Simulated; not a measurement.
# From LDA to G0W0: In2S3 (Imm2), part 2 of 2

Aim: the quasiparticle gap of In2S3 (Imm2), starting from LDA.

LDA, then G0W0 on it, plane waves, PAW. Known limits of the many-body steps: finite bands, screening cutoff and k mesh; no spin-orbit coupling in G0W0; d shells not analysed.

So far. Step 2 (Bands along the symmetry lines): Over mesh and path the gap is 0.620 eV, from k = (0.500, -0.500, 0.500) to k = Γ. The least direct gap found is 0.690 eV, at k = Γ.

## (3) The quasiparticle correction

G0W0 replaces the xc potential by a self-energy built once from the orbitals of the start. Levels are corrected in the window of bands that the input names, at points of the mesh.

This step: G0W0 on LDA, plane waves, PAW; PAW set soft_1.

Contents of input.yaml:

```yaml
crystal:
  lattice:
    - [-1.984383, 6.04316297, 2.79250246]
    - [1.984383, -6.04316297, 2.79250246]
    - [1.984383, 6.04316297, -2.79250246]
  atoms:
    - { symbol: In, position: [0.8347406, 0.99162093, 0.84311967] }
    - { symbol: In, position: [0.14850126, 0.99162093, 0.15688033] }
    - { symbol: S, position: [0.10597994, 0.76854349, 0.33743646] }
    - { symbol: S, position: [0.43110704, 0.76854349, 0.66256354] }
    - { symbol: S, position: [0.72967216, 0.72967216, 0.0] }
kpoints:
  mp_grid: { grid: [6, 6, 6] }
hamiltonian:
  xc: lda
  pseudopotentials: { kind: paw, paw: { folder: soft_1 }, xc_functional: pbe }
scf:
  occupations: { method: fixed }
gw:
  n_empty_bands: 1060
  ecut_chi: 230.0
  qp_bands: [v2, c2]
  qp_kpoints: band_edges
  screening: { model: contour_deformation }
```

Command:

```console
dft run input.yaml --threads 2 --pin off --max-ram 73728MiB --backend cuda --events-out ev --progress --plain --runs-dir out --devices 1 --max-vram 13GiB
```

Numbers of over 12 decimals in the logs are rounded to 6 here.

Output:

```text
GPUs: using 1 of 1 available (devices: 1).
[...]
GPU FFT provider: cuFFT
GPU libraries: cuBLAS 13.8.2, cuFFT 12.4.0, cuSOLVER 12.3.4
Crystal: 5 atoms, lattice volume = 133.950 Å³
Basis set: ecut = 420 eV, 2627 PW (Γ)
Bands: 27, of which v1, the nominal top of the filled ones, is band 22 counted from 1 (21 counted from 0)
Symmetry: 4 space group operations
[...]
k-points: 46 of 216 (time reversal used)
[...]
GPU buffer pool allocated for 110592 grid points (all kernels)
[...]
SCF iter   1: F=—  HF=-13525.879566 eV  |F-HF|=—  |Δ(HF+E_count)|=         —  Δρ=2.79e-2  dr2=1.13e0  ethr=3.10e-3  ⟨swp⟩=5.9  Hψ=5549  notcnv=0  defer=123
[...]
SCF iter   9: F=-13525.488430 eV  HF=-13525.488430 eV  |F-HF|=5.85e-9  |Δ(HF+E_count)|=   1.21e-8  Δρ=2.73e-6  dr2=1.51e-8  ethr=2.27e-10  ⟨swp⟩=11.4  Hψ=5915  notcnv=0
SCF 1 converged in 9 iterations: F = -13525.488430 eV  dr2 = 1.51e-8
[...]
NSCF: frozen V_eff on 46 k-points, pencils in batches of 32, up to order 108
the band table was solved once the SCF had ended and its energy, with any forces and stress, was formed, with the checks that follow a solve (5881 applications of the Hamiltonian). They found nothing against the state; the energy, forces and stress were not computed again (output.eigenvalues in the input reference)
[...]
NSCF: frozen V_eff on 46 k-points
G₀W₀ screening: q 1/46
[... further progress lines ...]
[...]
SCF converged after 9 iterations
Free energy (F): -13525.488430 eV
[...]
Internal energy: -13525.488430 eV  (E = F + TS)
E sigma→0 (E₀):  -13525.488430 eV
Fermi energy:    5.032528 eV
[...]
--- Band table (eV; the first three rows and the last of 46) ---
  k-point 0: bands = [... 18 lower, 3.1898, 4.1635, 4.2479, 4.9626, 5.6522, 7.7774, 9.1356, 9.4173, ... 1 higher]
  k-point 1: bands = [... 18 lower, 2.6532, 3.9468, 3.9745, 4.3975, 6.6116, 8.4933, 9.1467, 9.3769, ... 1 higher]
  k-point 2: bands = [... 18 lower, 2.6734, 3.2910, 3.4634, 3.8965, 7.5080, 8.1423, 8.2283, 8.9396, ... 1 higher]
  k-point 45: bands = [... 18 lower, 3.2243, 3.2311, 3.4051, 5.0325, 6.9458, 7.2828, 7.3438, 9.4701, ... 1 higher]
--- G₀W₀: contour deformation, 8 samples at zero and on the imaginary axis and 2 off it, 216 q-points, 1060 empty bands' worth ---
  eigenvalues of the whole cell's RPA ε∞ on this k-mesh (on a slab, of 1 + 4πα/V) = 5.8571, 6.1325, 7.1455; static W/v taken at q = 0 is 0.153148
  gw.qp_kpoints: band_edges: 28 of 46 stored k-points solved, in 1 pass; an edge of the gap read off the rows below is read off those points alone
    valence top: of the k-points left out ik 28 came nearest to being solved in a further pass, in band 22 (counted from 1, as in the quasiparticle table): it holds the edge there only if its correction is more favourable than any solved in that band by at least 0.453 eV; those differ by 0.054 eV
    conduction bottom: of the k-points left out ik 1 came nearest to being solved in a further pass, in band 23 (counted from 1, as in the quasiparticle table): it holds the edge there only if its correction is more favourable than any solved in that band by at least 0.927 eV; those differ by 0.183 eV
    ik  band        ε_KS         Σx   Σc(E_QP)       V_xc       Z   E_QP_lin       E_QP  E_QP is
     0    21      4.2479   -18.5257     1.5978   -16.1662  0.7303     3.4986     3.4862  root
     0    22      4.9626   -18.3693     2.1084   -15.4170  0.7176     4.1211     4.1187  root
     0    23      5.6522   -10.0135    -3.4375   -13.7842  0.7722     5.9883     5.9853  root
     0    24      7.7774    -8.4559    -4.3750   -13.3159  0.7687     8.2734     8.2625  root
     3    21      3.2193   -17.5630     2.2872   -14.4744  0.7136     2.4204     2.4179  root
     3    22      3.6101   -17.1991     2.4705   -13.9260  0.6986     2.7981     2.8075  root
     3    23      7.5372    -6.4428    -3.8315   -10.6443  0.7871     7.9120     7.9072  root
     3    24      7.5493    -9.4727    -4.2518   -14.2294  0.7639     8.0661     8.0541  root
     4    21      3.9940   -18.5680     1.7937   -15.9932  0.7294     3.2230     3.2127  root
     4    22      4.5715   -17.9883     2.1007   -15.0646  0.7163     3.7496     3.7485  root
     4    23      6.6706   -10.6539    -3.7451   -14.7617  0.7603     7.0375     7.0332  root
     4    24      8.3104   -10.1568    -4.7007   -15.3891  0.7445     8.8582     8.8419  root
     8    21      3.9522   -18.3259     1.8176   -15.7316  0.7262     3.1847     3.1755  root
     8    22      4.5616   -17.9172     2.1712   -14.9164  0.7144     3.7315     3.7319  root
     8    23      6.8853   -10.8146    -3.8638   -15.0580  0.7568     7.2699     7.2649  root
     8    24      8.1615    -9.9937    -4.6019   -15.1173  0.7484     8.6980     8.6832  root
     9    21      4.0777   -18.5142     1.6908   -16.0564  0.7305     3.3221     3.3106  root
     9    22      4.9094   -18.2743     2.1663   -15.2611  0.7161     4.0638     4.0624  root
     9    23      6.2387   -10.8883    -3.4619   -14.6504  0.7627     6.5413     6.5389  root
     9    24      7.6662    -8.9110    -4.3670   -13.7639  0.7658     8.1631     8.1521  root
    10    21      3.7333   -18.2627     1.9769   -15.4908  0.7246     2.9458     2.9384  root
    10    22      4.3150   -18.0300     2.1871   -15.0126  0.7142     3.4846     3.4845  root
    10    23      6.9768    -9.7242    -4.0581   -14.2453  0.7659     7.4484     7.4398  root
    10    24      7.8119    -8.9092    -4.3025   -13.7099  0.7653     8.3219     8.3101  root
    13    21      3.7804   -18.1292     1.9015   -15.4518  0.7225     3.0127     3.0047  root
    13    22      4.5818   -17.9902     2.2258   -14.9264  0.7135     3.7425     3.7437  root
    13    23      7.2614   -10.6442    -4.1673   -15.2588  0.7540     7.7169     7.7086  root
    13    24      7.7263   -10.0828    -4.3956   -14.9756  0.7542     8.2356     8.2236  root
    14    21      3.7814   -18.1480     1.8185   -15.5630  0.7268     3.0248     3.0148  root
    14    22      4.8351   -18.1690     2.2580   -15.0584  0.7137     3.9819     3.9825  root
    14    23      6.8518   -10.6718    -3.9032   -14.9669  0.7585     7.2491     7.2438  root
    14    24      7.3012    -9.7387    -4.2173   -14.4179  0.7627     7.7722     7.7632  root
    15    21      3.7606   -18.2187     1.9142   -15.5229  0.7245     2.9870     2.9789  root
    15    22      4.6074   -18.0046     2.2089   -14.9587  0.7139     3.7697     3.7703  root
    15    23      7.1077   -10.6902    -4.0265   -15.1338  0.7550     7.5314     7.5248  root
    15    24      7.8318   -10.0337    -4.4619   -15.0060  0.7541     8.3555     8.3423  root
    16    21      3.6131   -18.1597     2.0166   -15.3488  0.7231     2.8259     2.8189  root
    16    22      4.1894   -17.9918     2.2217   -14.9381  0.7133     3.3567     3.3574  root
    16    23      6.9271    -9.5264    -4.0322   -14.0247  0.7688     7.4019     7.3932  root
    16    24      8.1473   -10.1544    -4.5300   -15.1945  0.7486     8.6712     8.6574  root
[...]
42    21      3.7328   -17.9586     1.8172   -15.3799  0.7242     2.9807     2.9712  root
    42    22      5.0143   -18.4506     2.1526   -15.4446  0.7171     4.1626     4.1610  root
    42    23      6.6215   -10.6096    -3.8286   -14.8192  0.7610     7.0073     7.0024  root
    42    24      7.4609    -7.9582    -4.1669   -12.5702  0.7750     7.9141     7.9060  root
    43    21      3.4427   -17.7558     2.0000   -14.9853  0.7186     2.6793     2.6723  root
    43    22      4.6211   -17.9884     2.2705   -14.8709  0.7125     3.7714     3.7740  root
    43    23      7.3018   -10.6855    -4.1653   -15.2887  0.7525     7.7475     7.7397  root
    43    24      7.6219    -8.7065    -4.1683   -13.3420  0.7683     8.0985     8.0890  root
    45    21      3.4051   -18.6442     1.6949   -16.2087  0.7353     2.6777     2.6645  root
    45    22      5.0325   -18.4810     2.1667   -15.4578  0.7169     4.1774     4.1759  root
    45    23      6.9458   -10.6003    -4.0895   -15.1227  0.7571     7.3861     7.3787  root
    45    24      7.2828    -7.0582    -3.9859   -11.4543  0.7837     7.6993     7.6930  root
```

Elapsed: 22 min, on 1 × NVIDIA H100 80GB HBM3 (shared by 6 runs) with 2 threads of AMD EPYC 7R13 (Zen 3), shared host; peak memory 13 GiB.

This step gave:

```
bands summed                                    : 1082
RPA ε∞ on this mesh (eigenvalues)               : 5.857, 6.132, 7.145
plane waves in the screening matrix             : 1053
q-points in the mesh                            : 216
G0W0 gap over the corrected points              : 1.809 eV
k of the valence top                            : -0.5, -0.5, -0.5
k of the conduction bottom                      : 0, 0, 0
starting gap on the mesh                        : 0.6197 eV
Z at the valence top                            : 0.7169
Z at the conduction bottom                      : 0.7722
least direct G0W0 gap over the corrected points : 1.867 eV
```

Over 28 of 46 irreducible mesh points the G0W0 gap is 1.809 eV, from k = (-0.500, -0.500, -0.500) to k = Γ. The LDA gap of this run on the mesh is 0.620 eV. The two states that bound the G0W0 gap lie that far apart at the start, so the correction of the gap is 1.809 − 0.620 = +1.189 eV. The start of this run differs from the step before in mesh (8×8×8 and 6×6×6).

Labels follow the order of the start: v1 is the top filled band, c1 the lowest empty one; levels that stay degenerate share a row, the window can cut a multiplet, doubted levels are not marked in this list, bands outside the window were not corrected, and the list may be a part of the corrected levels. The levels before and after the correction (eV, zero at the valence-band top of each column):

```csv
,conduction bottom,valence top
Kohn-Sham,0.62,0.00
G0W0,1.81,0.00
```

```csv
,level,occupation,energy (eV)
Kohn-Sham,Γ v2,2,-0.785
Kohn-Sham,Γ v1,2,-0.070
Kohn-Sham,Γ c1,0,0.620
Kohn-Sham,Γ c2,0,2.745
Kohn-Sham,(-0.5 -0.5 -0.5) v2,2,-1.627
Kohn-Sham,(-0.5 -0.5 -0.5) v1,2,0.000
Kohn-Sham,(-0.5 -0.5 -0.5) c1,0,1.913
Kohn-Sham,(-0.5 -0.5 -0.5) c2,0,2.250
G0W0,Γ v2,2,-0.690
G0W0,Γ v1,2,-0.057
G0W0,Γ c1,0,1.809
G0W0,Γ c2,0,4.087
G0W0,(-0.5 -0.5 -0.5) v2,2,-1.511
G0W0,(-0.5 -0.5 -0.5) v1,2,0.000
G0W0,(-0.5 -0.5 -0.5) c1,0,3.203
G0W0,(-0.5 -0.5 -0.5) c2,0,3.517
```

The parts of the quasiparticle energy for the two states that bound the G0W0 gap, in eV on the run's own scale (QP = start + Σx + Σc − Vxc, with Σc at the quasiparticle energy):

```csv
edge,k,band,start,Σx,Σc,Vxc,Z,QP
valence top,"(-0.500, -0.500, -0.500)",22,5.032,−18.481,2.167,−15.458,0.717,4.176
conduction bottom,Γ,23,5.652,−10.014,−3.438,−13.784,0.772,5.985
```

## (4) Spin-orbit coupling

This run has two-component orbitals with spin-orbit coupling.

This step: DFT, LDA with spin-orbit coupling, plane waves, PAW; PAW set soft_1.

Contents of input.yaml:

```yaml
crystal:
  lattice:
    - [-1.984383, 6.04316297, 2.79250246]
    - [1.984383, -6.04316297, 2.79250246]
    - [1.984383, 6.04316297, -2.79250246]
  atoms:
    - { symbol: In, position: [0.8347406, 0.99162093, 0.84311967] }
    - { symbol: In, position: [0.14850126, 0.99162093, 0.15688033] }
    - { symbol: S, position: [0.10597994, 0.76854349, 0.33743646] }
    - { symbol: S, position: [0.43110704, 0.76854349, 0.66256354] }
    - { symbol: S, position: [0.72967216, 0.72967216, 0.0] }
kpoints:
  mp_grid: { grid: [8, 8, 8] }
  band_path:
    path:
      - [0.0, 0.0, 0.0]
      - [0.5, -0.5, 0.5]
      - [0.27695643, -0.27695643, 0.72304357]
      - [-0.27695643, 0.27695643, 0.27695643]
      - [0.30338245, 0.30338245, -0.30338245]
      - [0.69661755, -0.30338245, 0.30338245]
      - [0.0, 0.5, 0.0]
      - [0.25, 0.25, 0.25]
    npoints: 1
hamiltonian:
  xc: lda
  pseudopotentials: { kind: paw_fr, paw: { folder: soft_1 }, xc_functional: pbe }
scf:
  occupations: { method: fermi_dirac, width: 0.02 }
  n_extra_bands: 10
magnetization:
  noncollinear: true
  spin_orbit: true
output:
  eigenvalues: true
```

Output:

```text
[...]
GPUs: using 1 of 1 available (devices: 1).
[...]
non-collinear run that drives no moment, with spin-orbit: no starting moment large enough to seed its density (crystal.atoms[].spin), no starting occupations that ask for one, no magnetisation constraint and no magnetic field, so the semilocal B_xc is pinned to zero
[...]
GPU FFT provider: cuFFT
GPU libraries: cuBLAS 13.8.2, cuFFT 12.4.0, cuSOLVER 12.3.4
Crystal: 5 atoms, lattice volume = 133.950 Å³
Basis set: ecut = 420 eV, 2627 PW (Γ), FFT grids on a1+a2, a2+a3, a3
Bands: 54, of which v1, the nominal top of the filled ones, is band 44 counted from 1 (43 counted from 0)
Symmetry: 4 space group operations + 4 with time reversal
[...]
k-points: 95 of 512 (time reversal used)
Projection manifold: j_resolved (fully-relativistic pseudo-atomic orbitals)
[...]
GPU buffer pool allocated for 51840 grid points (all kernels)
[...]
SCF iter   1: F=—  HF=-13529.576264 eV  |F-HF|=—  |Δ(HF+E_count)|=         —  Δρ=2.81e-2  dr2=1.13e0  dr2_m=0.00e0 (ungated)  ethr=3.10e-3  |M|=0.00e0 ∫|m|=0.00e0 μB  |m|>n=0.0e0 m-floor=0.0e0 τ_xc=0.0e0  β_m=0.30  ⟨swp⟩=8.7  Hψ=28700  notcnv=0
[...]
spin=Noncollinear: Resta preconditioning applied to the charge; magnetization (m_x, m_y, m_z) channels mix plain (no charge-response kernel on spin).
SCF iter   2: F=—  HF=-13529.370626 eV  |F-HF|=—  |Δ(HF+E_count)|=   2.06e-1  Δρ=1.98e-2  dr2=5.55e-1  dr2_m=0.00e0 (ungated)  ethr=2.58e-3  |M|=0.00e0 ∫|m|=0.00e0 μB  |m|>n=0.0e0 m-floor=0.0e0 τ_xc=0.0e0  β_m=0.64  ⟨swp⟩=1.0  Hψ=5985  notcnv=0  defer=52
[...]
SCF iter   9: F=-13529.184218 eV  HF=-13529.184218 eV  |F-HF|=4.74e-9  |Δ(HF+E_count)|=   3.85e-8  Δρ=3.20e-6  dr2=1.94e-8  dr2_m=0.00e0 (ungated)  ethr=2.27e-10  |M|=0.00e0 ∫|m|=0.00e0 μB  |m|>n=0.0e0 m-floor=0.0e0 τ_xc=0.0e0  ⟨swp⟩=12.0  Hψ=19565  notcnv=0
SCF 1 converged in 9 iterations: F = -13529.184218 eV  dr2 = 1.94e-8
[...]
SCF converged after 9 iterations
Magnetization: |M| = 0.0000 μB,  M = (+0.0000, +0.0000, +0.0000) μB
Absolute magnetization: 0.0000 μB (∫|m|)
  site 0: m = (+0.0000, +0.0000, +0.0000) μB, |m| = 0.0000 μB  (R = 0.99 Å)
  site 1: m = (+0.0000, +0.0000, +0.0000) μB, |m| = 0.0000 μB  (R = 0.99 Å)
  site 2: m = (+0.0000, +0.0000, +0.0000) μB, |m| = 0.0000 μB  (R = 1.04 Å)
  site 3: m = (+0.0000, +0.0000, +0.0000) μB, |m| = 0.0000 μB  (R = 1.04 Å)
  site 4: m = (+0.0000, +0.0000, +0.0000) μB, |m| = 0.0000 μB  (R = 0.99 Å)
Free energy (F): -13529.184218 eV
[...]
Internal energy: -13529.184218 eV  (E = F + TS)
E sigma→0 (E₀):  -13529.184218 eV
Fermi energy:    5.355829 eV
[...]
--- Band table (eV; the first three rows and the last of 95) ---
  k-point 0: bands = [... 40 lower, 4.2537, 4.2537, 4.9606, 4.9606, 5.6524, 5.6524, 7.7745, 7.7745, ... 6 higher]
  k-point 1: bands = [... 40 lower, 4.0898, 4.0972, 4.5590, 4.5607, 6.3081, 6.3124, 8.2740, 8.2803, ... 6 higher]
  k-point 2: bands = [... 40 lower, 3.7159, 3.7493, 4.1124, 4.1252, 7.1465, 7.1476, 8.4831, 8.5170, ... 6 higher]
  k-point 94: bands = [... 40 lower, 3.4118, 3.4118, 5.0302, 5.0302, 6.9399, 6.9399, 7.2786, 7.2786, ... 6 higher]
```

Elapsed: 21 s, on 1 × NVIDIA H100 80GB HBM3 (shared by 6 runs) with 2 threads; peak memory 1 GiB; 31 s of CPU time.

This step gave:

| Property | Result |
| --- | --- |
| gap | 0.6222 eV |
| valence top at | X |
| conduction bottom at | Γ |
| least direct gap | 0.6917 eV |

Over mesh and listed points the gap is 0.622 eV, from k = (0.500, -0.500, 0.500) to k = Γ. The least direct gap found is 0.692 eV, at k = Γ. LDA+SOC against LDA: 0.622 − 0.620 = +0.002 eV, with the same mesh, set of files (read in its fully relativistic form for the spin-orbit run) and cutoff, and both edges at the same k points. The spin-orbit run sees mesh and listed points alone, so its gap is an upper bound: the coupling can move an edge off these points, the more so as this crystal has no centre of inversion, and the change over the zone, its sign included where it is small, is not known.

## (5) The runs together

Each gap is the least one over the points named; times are wall times on shared hosts, not benchmarks. A G0W0 time includes the run's own self-consistent start. Runs with listed points see these and the mesh alone, so an edge that moves elsewhere is missed. Rows marked * are further runs, not shown as steps, whose inputs differ from the G0W0 step on the same start in the columns given; solver thresholds can differ too. Rows marked ? have an edge level that the program doubts. Symmetry makes (0.500, -0.500, 0.500) and (-0.500, -0.500, -0.500) one point.

```csv
level,mesh,"files, cutoff","bands summed, screening",points,gap (eV),valence top,conduction bottom,least direct gap (eV),time
LDA,8×8×8,"soft_1 PAW, 420 eV",-,mesh and path,0.620,"(0.500, -0.500, 0.500)",Γ,0.690,13 s
LDA+SOC,8×8×8,"soft_1 PAW, 420 eV",-,mesh and listed points,0.622,"(0.500, -0.500, 0.500)",Γ,0.692,21 s
G0W0@LDA*,6×6×6,"soft_1 PAW, 420 eV","196, 69 eV",28 of 46 irreducible mesh points,1.757,"(-0.500, -0.500, -0.500)",Γ,1.818,2 min
G0W0@LDA*?,6×6×6,"soft_1 PAW, 420 eV","515, 138 eV",28 of 46 irreducible mesh points,1.737,"(-0.500, -0.500, -0.500)",Γ,1.800,7.5 min
G0W0@LDA,6×6×6,"soft_1 PAW, 420 eV","1082, 230 eV",28 of 46 irreducible mesh points,1.809,"(-0.500, -0.500, -0.500)",Γ,1.867,22 min
G0W0@LDA*?,4×4×4,"soft_1 PAW, 420 eV","515, 138 eV",10 of 18 irreducible mesh points,1.666,"(-0.500, -0.500, -0.500)",Γ,1.730,36 s
```

## (6) Outcome

```yaml
lda_gap_over_mesh_and_path: 0.620 eV, from k = (0.500, -0.500, 0.500) to k = Γ
g0w0_lda_gap_over_28_of_46_irreducible_mesh_points: 1.809 eV, from k = (-0.500, -0.500, -0.500) to k = Γ
lda_soc_gap_over_mesh_and_listed_points: 0.622 eV
gw_settings: 6×6×6 mesh, 1060 empty bands, screening to 230 eV, PAW set soft_1 files
known_limits: finite bands, screening cutoff and k mesh; no spin-orbit coupling in G0W0; d shells not analysed
```

What this shows: Over 28 of 46 irreducible mesh points the G0W0 gap is 1.809 eV, from k = (-0.500, -0.500, -0.500) to k = Γ. The LDA gap of this run on the mesh is 0.620 eV. The two states that bound the G0W0 gap lie that far apart at the start, so the correction of the gap is 1.809 − 0.620 = +1.189 eV. The valence state moves by 4.176 − 5.032 = −0.856 eV and the conduction state by 5.985 − 5.652 = +0.333 eV, on the run's own scale; with 196 bands the edge states move by −0.375 and +0.763 eV, so the split between the edges depends on the bands and cutoff. Both edges that LDA shows over mesh and path lie at k points where levels were corrected. Levels at other points were not corrected, so a lower G0W0 gap elsewhere in the zone is not ruled out. From 196 bands and 69 eV to 1082 bands and 230 eV the gap moves by 1.809 − 1.757 = +0.052 eV (rung by rung 1.757, 1.737, 1.809 eV); bands and screening cutoff rise together, so their parts are not told apart. An edge row is in doubt in the run with 515 bands, so no limit is drawn and it is not known. With the 4×4×4 mesh in place of the 6×6×6 mesh and all else as in the G0W0@LDA row with 515 bands, the gap differs by 1.666 − 1.737 = −0.071 eV, and that of the start by 0.618 − 0.620 = −0.002 eV. The program doubts an edge level of G0W0@LDA with 515 bands (4×4×4, soft_1 PAW). The program doubts an edge level of G0W0@LDA with 515 bands (6×6×6, soft_1 PAW). LDA+SOC against LDA: 0.622 − 0.620 = +0.002 eV, with the same mesh, set of files (read in its fully relativistic form for the spin-orbit run) and cutoff, and both edges at the same k points. The spin-orbit run sees mesh and listed points alone, so its gap is an upper bound: the coupling can move an edge off these points, the more so as this crystal has no centre of inversion, and the change over the zone, its sign included where it is small, is not known. What spin-orbit coupling does to the G0W0 levels was not computed, so no sum with the G0W0 gap is formed. The G0W0 runs are scalar-relativistic. One-shot GW is known to converge slowly in bands for compounds with shallow d shells. The cell holds In; the filling of the d shell and its place against the gap were not analysed here. G0W0 is shown with one set of atomic data (soft_1 PAW), so the error from the files is not known here.

[Paths, hosts, dates, memory and timing lines, banners, echoed tables and standing remarks are left out of the program output.]

[Logs are printed without paths, hosts, clocks, repeated set-up lines and the standing remarks that a program may print on its own settings, such as how far it seeks lower states.]

[Runs of the session that timed out or met a known fault of the program may be left out.]

[Cells called generated may have been cut or substituted from an entry of the Crystallography Open Database or the Materials Project.]

[Hosts, paths, dates, database ids (printed as entryN), source tags and the programs' standing remarks are cut or masked in the printed files.]

[Where an RPA ε∞ is given, it is that of the G0W0 mesh and is not shown converged in it. Names of k-points follow the symmetry that the program found, which can be lower than the space group named. Band edges on a path are those of the sampled points; other points can move an edge, and change direct to indirect where valleys lie close.]

[Hybrid gaps are those of their k-mesh and are not shown converged in it.]
